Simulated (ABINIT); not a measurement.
Two runs on SiC (Moissanite).

Symmetry: P6_3mc, No. 186, hexagonal system. The conventional cell has a = 3.081 Å, b = 3.081 Å, c = 15.125 Å, α = 90.00°, β = 90.00°, γ = 120.00°. Nearest to Si lie 4 C at 1.88 to 1.90 Å. Nearest to Si lie 4 C at 1.89 Å. Nearest to C lie 4 Si at 1.88 to 1.89 Å. C has 4 Si at 1.89 Å nearest. C has 4 Si at 1.89 to 1.90 Å nearest. Farther neighbours are not listed.

```
Si C
1.0
     3.08100    0.00000    0.00000
    -1.54050    2.66822    0.00000
     0.00000    0.00000   15.12480
Si C
6 6
Direct
  0.00000 0.00000 0.00000
  0.00000 0.00000 0.50000
  0.33333 0.66667 0.16640
  0.66667 0.33333 0.66640
  0.66667 0.33333 0.33290
  0.33333 0.66667 0.83290
  0.33333 0.66667 0.04120
  0.66667 0.33333 0.54120
  0.66667 0.33333 0.20800
  0.33333 0.66667 0.70800
  0.00000 0.00000 0.37460
  0.00000 0.00000 0.87460
```

The cell and positions come from the Crystallography Open Database and are kept as given unless a step says otherwise.

The first (ABINIT, G0W0 on PBE, norm-conserving files, 6×6×1 mesh, 175 bands, screening to 130.6 eV, Godby-Needs plasmon pole) moved the gap on the mesh from 2.02 eV to 2.61 eV.

**Question.** What gap does the second give (ABINIT, evGW0 on PBE, norm-conserving files, 6×6×1 mesh, 175 bands, screening to 130.6 eV, Godby-Needs plasmon pole, carried to self-consistency)?

2.71 eV, that is +0.10 eV from the first. Updating the levels in G widens the gap a little.

The 6×6×1 mesh is coarse for this cell, which bears on the long-range parts of exchange and screening.

Measured cost of this study's runs, whether or not they are used above (ABINIT, PBE, SiC, 12 atoms, cutoff 37 Ha), all on 8 MPI ranks of Arm Neoverse V2, shared host:

| run | k-mesh | bands | screening cutoff | frequencies | runs | wall time |
| --- | --- | --- | --- | --- | --- | --- |
| SCF | 6×6×2 | – | – | – | 1 | 31 s |
| states at fixed density | 6×6×1 | 191 | – | – | 1 | 79 s |
| screening | 6×6×1 | 175 | 4.8 Ha | plasmon pole | 1 | 1.8 min |
| G0W0 self-energy | 6×6×1 | 175 | 4.8 Ha | plasmon pole | 1 | 17 s |
| evGW0 self-energy, one cycle | 6×6×1 | 175 | 4.8 Ha | plasmon pole | 3 | 12 to 13 min each |

Each time is that of one step. Some steps read the files of earlier runs, which need not all be listed here.

[Paths, hosts, dates, memory and timing lines, banners, echoed tables and standing remarks are left out of the program output.]

[Logs are printed without paths, hosts, clocks, repeated set-up lines and the standing remarks that a program may print on its own settings, such as how far it seeks lower states.]

[Runs of the session that timed out or met a known fault of the program may be left out.]

[Hosts, paths, dates, database ids (printed as entryN), source tags and the programs' standing remarks are cut or masked in the printed files.]

[G0W0 gaps are taken among the corrected bands and points alone; a level outside them can change the order at an edge.]

[Where the unnamed code stands beside ABINIT at settings called matched, ABINIT's density can come from a denser mesh and the files from another edition; pairs whose starting gaps differed by over 0.03 eV were left out, so agreement reads better than it is.]
